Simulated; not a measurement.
# Formation energy and levels of the vacancy V_F in KF (Fm-3m)

Wanted: the transition levels of a vacancy in KF (Fm-3m), from a cell of 54 host atoms with 1 F taken out.

Main program and level: unnamed code; place-levels on PBEsol runs: charge-transition levels and formation energies with image-charge correction and potential alignment at the atomic sites; PAW set soft_1.

### Step 1. Starting point

The cell holds 53 atoms: 27 K and 26 F. Cell: a = 11.262 Å, b = 11.262 Å, c = 11.262 Å, α = 60.0°, β = 60.0°, γ = 60.0°. It derives from KF (space group Fm-3m). Nearest the centre at fractional (0.500, 0.500, 0.500): K28 at 2.65 Å, K32 at 2.65 Å, K44 at 2.65 Å, K34 at 2.65 Å, K50 at 2.65 Å, K46 at 2.65 Å, F12 at 3.75 Å, F24 at 3.75 Å.

The host's dielectric constants go in as inputs: 2.02 for the electrons alone, 6.21 with the ions, from a response run on this crystal (DFPT, PBEsol) at that run's own cell.

The cell's shortest repeat is 11.3 Å.

### Step 2. The runs of each charge state

A transition level is the Fermi level at which two charge states cost the same, so each charge needs its own total energy, at its own relaxed structure.

Each atom starts 0.05 Å or so off its site in a random direction: a symmetric start keeps its symmetry, and would miss off-centre moves and Jahn–Teller distortions. Forces are taken at one point at (¼, ¼, ¼). The cell holds 1 electron more than the neutral one, with a uniform background that keeps it neutral on the whole.

The sampling was tested on the host first: at the k-points planned (1x1x1 shifted 0.25 0.25 0.25) its energy lies 0.000 eV an atom from the dense-mesh value, under the bound of 0.02 eV set for this test; that bounds the host's error, not the defect's.

One state's input; the others differ in charge, spin, start and seed, and in occupations where the table says so.

qm1.relax/input.yaml reads:

```yaml
crystal:
  lattice:
    - [0.0, 7.9632402, 7.9632402]
    - [7.9632402, 0.0, 7.9632402]
    - [7.9632402, 7.9632402, 0.0]
  atoms:
    - { symbol: K, position: [0.0, 0.0, 0.0] }
    - { symbol: F, position: [0.16666667, 0.16666667, 0.16666667] }
[... 6 atom lines left out ...]
    - { symbol: K, position: [0.0, 0.33333333, 0.33333333] }
    - { symbol: F, position: [0.16666667, 0.5, 0.5] }
[... 1 atom line left out ...]
    - { symbol: F, position: [0.16666667, 0.5, 0.83333333] }
[... 3 atom lines left out ...]
    - { symbol: F, position: [0.16666667, 0.83333333, 0.5] }
    - { symbol: K, position: [0.0, 0.66666667, 0.66666667] }
[... 4 atom lines left out ...]
    - { symbol: F, position: [0.5, 0.16666667, 0.5] }
[... 1 atom line left out ...]
    - { symbol: F, position: [0.5, 0.16666667, 0.83333333] }
[... 1 atom line left out ...]
    - { symbol: F, position: [0.5, 0.5, 0.16666667] }
[... 1 atom line left out ...]
    - { symbol: K, position: [0.33333333, 0.33333333, 0.66666667] }
    - { symbol: F, position: [0.5, 0.5, 0.83333333] }
[... 1 atom line left out ...]
    - { symbol: F, position: [0.5, 0.83333333, 0.16666667] }
    - { symbol: K, position: [0.33333333, 0.66666667, 0.33333333] }
    - { symbol: F, position: [0.5, 0.83333333, 0.5] }
    - { symbol: K, position: [0.33333333, 0.66666667, 0.66666667] }
[... 4 atom lines left out ...]
    - { symbol: F, position: [0.83333333, 0.16666667, 0.5] }
[... 3 atom lines left out ...]
    - { symbol: F, position: [0.83333333, 0.5, 0.16666667] }
    - { symbol: K, position: [0.66666667, 0.33333333, 0.33333333] }
    - { symbol: F, position: [0.83333333, 0.5, 0.5] }
    - { symbol: K, position: [0.66666667, 0.33333333, 0.66666667] }
[... 3 atom lines left out ...]
    - { symbol: K, position: [0.66666667, 0.66666667, 0.33333333] }
[... 2 atom lines left out ...]
    - { symbol: F, position: [0.83333333, 0.83333333, 0.83333333] }
  host:
    repeats: [3, 3, 3]
    atoms:
      - { symbol: K, position: [0.0, 0.0, 0.0] }
      - { symbol: F, position: [0.5, 0.5, 0.5] }
total_charge: -1
basis:
  ecutwfc: 420
  xc_grid: 2
hamiltonian:
  xc: pbesol
  pseudopotentials: { kind: paw, paw: { folder: soft_1 }, xc_functional: pbe }
kpoints:
  mp_grid: { grid: [1, 1, 1], shift: [0.25, 0.25, 0.25] }
scf:
  occupations: { method: fixed }
  max_iter: 100
output:
  forces: true
  charged_corrections:
    epsilon: 2.02
    static_epsilon: 6.21
    defect_position: [0.5, 0.5, 0.5]
relax:
  f_tol: 0.02
  max_steps: 80
  random_displacement: { amplitude: 0.05, seed: 7423 }
checkpoint:
  write: "../qm1.relax.run"
  compress: false
  write_wavefunctions: true
  write_every: 100000
```

Launch:

```sh
$ dft run input.yaml --threads 4 --pin off --max-ram 7536MiB --backend cpu --events-out ev --progress --plain --runs-dir out
```

Defect states can disperse in a cell of this size, so the energy is taken again at a 2×2×2 shifted mesh, on the relaxed structure.

The run of this state that the levels use, under PBEsol:

qm1.point/input.yaml reads:

```yaml
crystal:
  checkpoint: "../qm1.relax.run"
  host: checkpoint
total_charge: -1
basis:
  ecutwfc: 420
  xc_grid: 2
hamiltonian:
  xc: pbesol
  pseudopotentials: { kind: paw, paw: { folder: soft_1 }, xc_functional: pbe }
kpoints:
  mp_grid: { grid: [2, 2, 2], shift: [0.5, 0.5, 0.5] }
scf:
  occupations: { method: fermi_dirac, width: 0.01 }
  max_iter: 100
output:
  forces: true
  eigenvalues: true
  charged_corrections:
    epsilon: 2.02
    static_epsilon: 6.21
    defect_position: [0.5, 0.5, 0.5]
  eigenstates: { localisation: true }
  populations: true
  band_densities: [{ bands: [v1, v1] }, { bands: [c1, c1] }]
  write_density: true
  write_potential: true
  volumetric_format: npy
checkpoint:
  read: "../qm1.relax.run"
  write: "../qm1.point.run"
  compress: false
  write_wavefunctions: false
  write_every: 100000
```

Relaxations under PBEsol at one point at (¼, ¼, ¼); times on 4 threads of Intel Xeon Platinum 8259CL at 2.50GHz (Skylake/Cascade Lake), shared host:

```
charge  moment (μB)  occupations    outcome  steps  largest displacement against the far atoms (Å)     time
    −1            0        fixed  converged      4                                            0.08     64 s
     0            1        fixed  converged      4                                            0.10  1.9 min
    +1            0        fixed  converged      4                                            0.19     57 s
```

Single points under PBEsol at a 2×2×2 shifted mesh; times on 4 threads of Intel Xeon Platinum 8259CL at 2.50GHz (Skylake/Cascade Lake), shared host:

| charge | moment (μB) | occupations | outcome | time |
| --- | --- | --- | --- | --- |
| −1 | 0 | fermi-dirac | converged | 97 s |
| 0 | 1 | fermi-dirac | converged | 3.2 min |
| +1 | 0 | fermi-dirac | converged | 92 s |

Distances (Å) from the ideal centre to the nearest atoms after relaxation with PBEsol:

```
charge  moment (μB)      1.      2.      3.      4.      5.      6.
    −1            0  K 2.72  K 2.73  K 2.73  K 2.74  K 2.74  K 2.75
     0            1  K 2.75  K 2.75  K 2.75  K 2.75  K 2.76  K 2.76
    +1            0  K 2.83  K 2.84  K 2.84  K 2.84  K 2.84  K 2.84
```

### Step 3. Levels against the band edges, PBEsol

A charged cell interacts with its images and the background, and its potential has another zero than the host's. place-levels removes the first by a point-charge model, screened by the static dielectric constant since the ions have relaxed around the charge, and the second by comparing potentials at atoms far from the defect.

The host is a run of the defect-free crystal in the same cutoffs, grids and k-points, so that basis and sampling errors cancel in part in the differences. Its band edges come from a run of the primitive cell that searches the zone for them. Chemical potentials are energies per atom of F (F2 molecule), run with the same functional and cutoff.

levels.point.yaml reads:

```yaml
host:
  run: host.point.run
  levels_from: { run: edges.point.run }
states: [qm1.point.run, q0_M1.point.run, qp1.point.run]
geometry_from:
  qm1.point.run: qm1.relax.run
  q0_M1.point.run: q0_M1.relax.run
  qp1.point.run: qp1.relax.run
chemical_potentials:
  F:
    energy: -797.650638
    dataset: "<sha256 of the dataset>"
epsilon: 2.02
static_epsilon: 6.21
vertical:
  - { from: qm1.point.run, to: qm1.point_neutral.run }
  - { from: qp1.point.run, to: qp1.point_neutral.run }
```

Launch:

```sh
$ dft place-levels levels.point.yaml -- --threads 4 --pin off --max-ram 7536MiB
```

Numbers of over 12 decimals in the logs are rounded to 6 here.

The log of the run:

```text
[... repeated set-up lines and file paths are left out, and long positions are rounded to six places ...]
(+1/0) 4.868 eV above the valence edge, 1.277 eV under the conduction edge
(0/-1) 6.253 eV above the valence edge (+6.342 eV without the band-filling correction), in the conduction band
formation energy of charge +1: +1.344 eV with the Fermi level at the valence edge
formation energy of charge 0: +6.213 eV with the Fermi level at the valence edge
formation energy of charge -1: +12.466 eV with the Fermi level at the valence edge
vertical -1 to 0: no energy, since no alignment is typed
  the change from vertical[0].from (qm1.point.run) to vertical[0].to (qm1.point_neutral.run): by its potential at epsilon 2.02 it stands at 0.501 0.501 0.500, with an rms radius of about 3.3 Å (1.9 1.9 1.9 Å across the planes of the cell's vectors); [...]
vertical +1 to 0: no energy, since no alignment is typed
  the change from vertical[1].from (qp1.point.run) to vertical[1].to (qp1.point_neutral.run): by its potential at epsilon 2.02 it stands at 0.500 0.500 0.500, with an rms radius of about 2.1 Å (1.2 1.2 1.2 Å across the planes of the cell's vectors); [...]
  edges by pbesol of host.levels_from (edges.point.run), its mesh sampled to repeats of 33.79 Å (the valence edge +0.026 eV and the conduction edge -0.203 eV from those of the host's own run), gap 6.145 eV; the host is sampled to repeats of 22.52 Å
  the defect's cells are sampled to repeats of 22.52 Å, like sampling
  charge +1: -61818.4689 eV with its correction of +0.265 eV, at epsilon 6.21, aligned at sites: -0.0686 eV, mean over 21 atomic sites at or beyond 5.63 Å from the defect at [0.5000, 0.5000, 0.5000], with +0.000000 for the charge's moments and without [...]
  charge 0: +0.000 eV for its dipole among its images, +0.000 omitted
  charge -1: -61804.2928 eV with its correction of +0.364 eV, at epsilon 6.21, aligned at sites: -0.0307 eV, mean over 21 atomic sites at or beyond 5.63 Å from the defect at [0.5000, 0.5000, 0.5000], with +0.000000 for the charge's moments and without [...]
  of states[2] (qp1.point.run): its alignment with the host at atomic sites is doubtful: the cell is too small to show whether the defect's potential has decayed: take a larger one
  of states[1] (q0_M1.point.run): its alignment with the host at atomic sites is doubtful: the cell is too small to show whether the defect's potential has decayed: take a larger one
  of states[0] (qm1.point.run): it parts from the run at its places by a charge that spreads by about 1.9 Å along one vector (1.6 Å or more is wide), by its potential at epsilon 2.02, taken for that of held ions (one typed too small widens it), where the cell [...]
  of vertical[0].from (qm1.point.run): it parts from the run at its places by a charge that spreads by about 1.9 Å along one vector (1.6 Å or more is wide), by its potential at epsilon 2.02, taken for that of held ions (one typed too small widens it), where [...]
```

The job ended after 0.59 s (4 threads of Intel Xeon Platinum 8259CL at 2.50GHz (Skylake/Cascade Lake), shared host).

Levels between the charges placed, in eV above the valence top:

```
        gap (eV)  (+1/0)  (0/−1)
PBEsol      6.15    4.87    6.25
```

Corrections by state:

| charge | moment (μB) | image terms and alignment (eV) | band filling (eV) | ε used | over the lowest of its charge, as the program ranks them, band filling apart (eV) |
| --- | --- | --- | --- | --- | --- |
| +1 | 0.0 | 0.265 | - | 6.21 | 0.000 |
| 0 | 1.0 | 0.000 | - | - | 0.000 |
| −1 | 0.0 | 0.364 | -0.089 | 6.21 | 0.000 |

The charged structures listed were also run neutral, and place-levels reads from each pair, by the potential or the spins, how wide the charge is by which they differ; that can be the carrier of either run.

```
charge  rms radius (Å)  spread where it is widest against the cell (Å)  wide from (Å)  reading
    +1             2.1                                            1.19           1.59   narrow
    −1             3.3                                            1.93           1.59     wide
```

The neutral runs of these pairs need not share the spin of the lowest neutral state, and very wide values only mean spread over the cell.

From the program's caveats on the states, each cut to its opening words:

- charge +1, 0 (1 μB), −1: its alignment with the host at atomic sites is doubtful: the cell is too small to show whether the defect's potential has decayed: take a larger one
- charge −1: it parts from the run at its places by a charge that spreads by about 1.9 Å along one vector (1.6 Å or more is wide), by its potential at epsilon 2.02, taken [...]
- charge −1: a band-filling correction moves a carrier to the host's band edge, which changes its energy by -0.089 eV

Chemical potentials of the elements' reference phases, run alike. Formation energy by charge state (elemental references; gap 6.15 eV):

| charge | at valence top (eV) | at conduction bottom (eV) | correction included (eV) |
| --- | --- | --- | --- |
| +1 | 1.34 | 7.49 | 0.27 |
| 0 | 6.21 | 6.21 | 0.00 |
| −1 | 12.47 | 6.32 | 0.28 |

(Fermi level (eV), lowest formation energy (eV)): (0.00, 1.34), (0.56, 1.90), (1.12, 2.46), (1.67, 3.02), (2.23, 3.58), (2.79, 4.14), (3.35, 4.70), (3.91, 5.26), (4.47, 5.82), (5.03, 6.21), (5.59, 6.21), (6.15, 6.21)

### Step 4. Effect of the sampling

The relaxations' own energies give the levels at their sampling, for comparison.

levels.relax_mesh.yaml reads:

```yaml
host:
  run: host.relax.run
  levels_from: { run: edges.relax.run }
states: [qm1.relax.run, q0_M1.relax.run, qp1.relax.run]
chemical_potentials:
  F:
    energy: -797.650638
    dataset: "<sha256 of the dataset>"
```

Launch:

```sh
$ dft place-levels levels.relax_mesh.yaml -- --threads 4 --pin off --max-ram 7536MiB
```

The log of the run:

```text
(+1/0) 4.816 eV above the valence edge, 1.329 eV under the conduction edge
(0/-1) 6.073 eV above the valence edge, 0.072 eV under the conduction edge
formation energy of charge +1: +1.344 eV with the Fermi level at the valence edge
formation energy of charge 0: +6.160 eV with the Fermi level at the valence edge
formation energy of charge -1: +12.233 eV with the Fermi level at the valence edge
  edges by pbesol of host.levels_from (edges.relax.run), its mesh sampled to repeats of 33.79 Å (the valence edge +0.025 eV and the conduction edge -0.203 eV from those of the host's own run), gap 6.145 eV; the host is sampled to repeats of 11.26 Å
[... the lines on each state left out ...]
```

Elapsed: 0.24 s, on 4 threads.

Levels between neighbouring charges, in eV above the valence top:

```csv
,gap (eV),(+1/0),(0/−1)
"one point at (¼, ¼, ¼)",6.15,4.82,6.07
a 2×2×2 shifted mesh,6.15,4.87,6.25
```

Going from one point at (¼, ¼, ¼) to a 2×2×2 shifted mesh moves the levels that carry no band-filling term by up to 0.05 eV and formation energies against the elements by up to 0.23 eV; band-filling terms, which differ between samplings, are in these energies.

### Step 5. Another choice

The levels are placed again with one choice changed, to see how much they rest on it.

levels.try1.yaml is levels.point.yaml with these lines changed:

```diff
-static_epsilon: 6.21
+static_epsilon: 2.02
```

Launch:

```sh
$ dft place-levels levels.try1.yaml -- --threads 4 --pin off --max-ram 7536MiB
```

The log of the run:

```text
(+1/0) 4.404 eV above the valence edge, 1.741 eV under the conduction edge
[...]
formation energy of charge +1: +1.808 eV with the Fermi level at the valence edge
formation energy of charge 0: +6.213 eV with the Fermi level at the valence edge
formation energy of charge -1: +12.466 eV with the Fermi level at the valence edge
vertical -1 to 0: no energy, since no alignment is typed
vertical +1 to 0: no energy, since no alignment is typed
[...]
[... the lines on each state left out ...]
```

Run time: 0.63 s. Hardware: 4 threads of Intel Xeon Platinum 8259CL at 2.50GHz (Skylake/Cascade Lake), shared host.

The change: the electronic dielectric constant for relaxed ions.

Levels in eV above the valence top; the changed ones are not the defect's:

```
           gap (eV)  (+1/0)  (0/−1)
  changed      6.15    4.40    6.25
as set up      6.15    4.87    6.25
```

The largest shift is 0.46 eV, band-filling terms included.

### Step 6. What came out

| Quantity | Value |
| --- | --- |
| gap of the host | 6.15 eV (PBEsol) |
| level (plus 1/0) | 4.87 eV above the valence top |
| level (0/minus 1) | 6.25 eV above the valence top, past the conduction bottom (6.34 eV above the valence top without the band-filling term) |
| lowest of the charges placed, just above the valence top (0.02 eV) | +1 |
| lowest of the charges placed, just below the conduction bottom (0.02 eV) | 0 |
| lowest formation energy at mid-gap of the charges run, elemental references | 4.42 eV |

What this shows: Of the charges placed (−1, 0 and +1), the lowest changes at 4.87 eV (+1/0) above the valence top, in a gap of 6.15 eV. Charges above +1 were not placed, so these runs say nothing of levels that involve them. States placed: +1 at 0 μB; 0 at 1 μB; −1 at 0 μB. Other spin states or structures, where not listed, weren't placed. The program finds carriers beyond a band edge of the host and adds a band-filling term at charge −1 (-0.09 eV); steps to such a charge show no bound level, and a defect level inside a band would be read the same way. Going from one point at (¼, ¼, ¼) to a 2×2×2 shifted mesh moves the levels that carry no band-filling term by up to 0.05 eV and formation energies against the elements by up to 0.23 eV; band-filling terms, which differ between samplings, are in these energies. The program doubts the alignment of potentials for at least one state, a sign that the cell is small. Keep in mind: PBEsol makes the gap too small and tends to spread out bound carriers; where a gas molecule sets a chemical potential or the host's formation energy, its binding is uncorrected.

[Logs are printed without paths, hosts, clocks, repeated set-up lines and the standing remarks that a program may print on its own settings, such as how far it seeks lower states.]

[Hosts, paths, dates, database ids (printed as entryN), source tags and the programs' standing remarks are cut or masked in the printed files.]

[Where a table of states has a column of steps, it counts the stored structures, which are thinned; the runs took as many ionic steps or more.]

[A defect's name tells the site on which it was built; relaxed atoms can leave that site.]

[For some hosts the program warned that the k-mesh of the response run may be too coarse for force constants and the static dielectric constant; such warnings are not shown here.]
